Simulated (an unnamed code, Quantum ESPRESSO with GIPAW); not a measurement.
# 31P and 27Al NMR of AlPO4 (Berlinite), calculated

Aim: the magnetic shielding of every site in AlPO4 (Berlinite).

Solid-state NMR of this phase has given these values. 31P isotropic shift -24 ppm, in “Formation of Geopolymers Using Sodium Silicate Solution and Aluminum Orthophosphate” (2020; PMC7560488). Shifts are on the scales named with the reference lines below. The 27Al shift is 45 ppm against aqueous Al3+, in “On the use of atomistic simulations to aid bulk metallic glasses structural elucidation with solid-state NMR” (2017; PMC5571217), quoting earlier work.

Program: Quantum ESPRESSO with GIPAW 8.0dev (patched build). Level of theory: DFT, PBEsol, plane-wave PAW (pslibrary 1.0.0 recipes), scalar-relativistic, GIPAW; a patched development version of the program. Results are calculated unless marked as measured.

### 1. Set-up

The structure is trigonal, space group P3_221 (No. 154). The conventional cell has a = 4.944 Å, b = 4.944 Å, c = 10.950 Å, α = 90.00°, β = 90.00°, γ = 120.00°. P has 4 O at 1.52 to 1.53 Å nearest. Al has 4 O at 1.73 to 1.74 Å nearest. Nearest to O lie 1 P at 1.52 Å and 1 Al at 1.74 Å. Nearest to O lie 1 P at 1.53 Å and 1 Al at 1.73 Å. Farther neighbours and most contacts between anions are not listed.

The cell is an entry of the Crystallography Open Database.

### 2. Ground state

First the ground state. The response equations take the occupied wavefunctions as exact, so conv_thr is set much tighter than for an energy. No empty states are asked for: the response is solved without them. The mesh has a spacing of 0.37 Å⁻¹ at most. The PAW files were made with ld1.x from the pslibrary 1.0.0 recipes, with GIPAW reconstruction switched on.

Contents of run_scf.py:

```python
from ase import Atoms
from ase.calculators.espresso import Espresso, EspressoProfile

atoms = Atoms(
    ['P', 'P', 'P', 'Al', 'Al', 'Al', 'O', 'O', 'O', 'O', 'O', 'O', 'O', 'O', 'O', 'O', 'O', 'O'],
    cell=[
        [4.94380000, 0.00000000, 0.00000000],
        [-2.47190000, 4.28145639, 0.00000000],
        [0.00000000, 0.00000000, 10.94980000],
    ],
    scaled_positions=[
        [0.53310000, 0.53310000, 0.00000000],
        [0.00000000, 0.46690000, 0.33333333],
        [0.46690000, 0.00000000, 0.66666667],
        [0.53354000, 0.53354000, 0.50000000],
        [0.00000000, 0.46646000, 0.83333333],
        [0.46646000, 0.00000000, 0.16666667],
        [0.15808000, 0.74259000, 0.71714983],
        [0.84192000, 0.58451000, 0.94951683],
        [0.58451000, 0.84192000, 0.05048317],
        [0.74259000, 0.15808000, 0.28285017],
        [0.25741000, 0.41549000, 0.38381650],
        [0.41549000, 0.25741000, 0.61618350],
        [0.12450000, 0.70813000, 0.23078983],
        [0.87550000, 0.58363000, 0.43587683],
        [0.58363000, 0.87550000, 0.56412317],
        [0.70813000, 0.12450000, 0.76921017],
        [0.29187000, 0.41637000, 0.89745650],
        [0.41637000, 0.29187000, 0.10254350],
    ],
    pbc=True,
)
atoms.calc = Espresso(
    profile=EspressoProfile(command='mpirun -np 8 pw.x -nk 8', pseudo_dir='./'),
    pseudopotentials={
        'P': 'P.pbesol-n-kjpaw_psl.1.0.0-gipaw.UPF',
        'Al': 'Al.pbesol-n-kjpaw_psl.1.0.0-gipaw.UPF',
        'O': 'O.pbesol-n-kjpaw_psl.1.0.0-gipaw.UPF',
    },
    input_data={
        'control': {'calculation': 'scf', 'prefix': 'x', 'outdir': './tmp/'},
        'system': {'ecutwfc': 55, 'ecutrho': 330, 'nbnd': 48},
        'electrons': {'conv_thr': 1.0e-10, 'mixing_beta': 0.7, 'electron_maxstep': 100},
    },
    kpts=(4, 4, 2),
    koffset=(0, 0, 0),
)
print('energy', atoms.get_potential_energy(), 'eV')
```

ASE writes espresso.pwi from it and starts pw.x, whose log goes to espresso.pwo.

Run with:

```bash
> python run_scf.py
```

Log:

```text
Warning: card &CELL ignored
Warning: card &FCP ignored
Warning: card &RISM ignored

     using ibrav=0 with symmetry is DISCOURAGED, use correct ibrav instead

     bravais-lattice index     =            0
     lattice parameter (alat)  =       9.3424  a.u.
     unit-cell volume          =    1564.0665 (a.u.)^3
     number of atoms/cell      =           18
     number of atomic types    =            3
     number of electrons       =        96.00
     number of Kohn-Sham states=           48
     kinetic-energy cutoff     =      55.0000  Ry
     charge density cutoff     =     330.0000  Ry
     scf convergence threshold =      1.0E-10
     mixing beta               =       0.7000
     number of iterations used =            8  plain     mixing
     Exchange-correlation= SLA-PW-PSX-PSC
                           (   1   4  10   8   0   0   0)
[...]
P                 5.00    30.97376     P ( 1.00)
     Al                3.00    26.98154     Al( 1.00)
     O                 6.00    15.99900     O ( 1.00)

      6 Sym. Ops. (no inversion) found ( 4 have fractional translation)
[...]
number of k points=     8
[...]
Dense  grid:   158291 G-vectors     FFT dimensions: (  60,  60, 120)

     Smooth grid:    86005 G-vectors     FFT dimensions: (  45,  45, 108)

     Check: negative core charge=   -0.000003

     Initial potential from superposition of free atoms

     starting charge      95.9930, renormalised to      96.0000
     Starting wfcs are   72 randomized atomic wfcs

     Self-consistent Calculation

     iteration #  1     ecut=    55.00 Ry     beta= 0.70
     Davidson diagonalization with overlap
     ethr =  1.00E-02,  avg # of iterations =  2.0

     total energy              =    -770.08865682 Ry
     estimated scf accuracy    <       5.79245102 Ry

     iteration #  2     ecut=    55.00 Ry     beta= 0.70
     Davidson diagonalization with overlap
     ethr =  6.03E-03,  avg # of iterations =  7.1

     total energy              =    -773.79262311 Ry
     estimated scf accuracy    <       2.47813809 Ry

     iteration #  3     ecut=    55.00 Ry     beta= 0.70
     Davidson diagonalization with overlap
     ethr =  2.58E-03,  avg # of iterations =  2.2

     total energy              =    -773.70649515 Ry
     estimated scf accuracy    <       0.67612276 Ry

[...]
total energy              =    -774.29752612 Ry
[...]
iteration # 31     ecut=    55.00 Ry     beta= 0.70
     Davidson diagonalization with overlap
     ethr =  1.80E-12,  avg # of iterations =  1.8

     total energy              =    -774.29752612 Ry
     estimated scf accuracy    <          2.0E-09 Ry

     iteration # 32     ecut=    55.00 Ry     beta= 0.70
     Davidson diagonalization with overlap
     ethr =  1.80E-12,  avg # of iterations =  3.2

     End of self-consistent calculation
     [one-electron energies left out]

!    total energy              =    -774.29752612 Ry
     total all-electron energy =     -5305.280351 Ry
     estimated scf accuracy    <          9.8E-11 Ry

     The total energy is the sum of the following terms:
     one-electron contribution =    -223.93088156 Ry
     hartree contribution      =     164.93953523 Ry
     xc contribution           =    -111.60155507 Ry
     ewald contribution        =    -270.08320449 Ry
     one-center paw contrib.   =    -333.62142023 Ry

     convergence has been achieved in  32 iterations
[...]
JOB DONE.
```

Run time: 82 s. Hardware: 8 MPI ranks of Arm Neoverse V2, shared host; peak memory 1.9 GiB.

It converged in 32 cycles to an estimated accuracy of 1e-10 Ry, on 8 irreducible k-points.

(Part 1 of 2 ends here.)

[Banner, clock, file and message-heading lines were taken out of the pw.x and gipaw.x logs.]

[Logs are printed without paths, hosts, clocks, repeated set-up lines and the standing remarks that a program may print on its own settings, such as how far it seeks lower states.]

[Hosts, paths, dates, database ids (printed as entryN), source tags and the programs' standing remarks are cut or masked in the printed files.]

[Where no reference line passes its bar on scatter, no shift is given, so a measured shift of this compound may stand uncompared.]
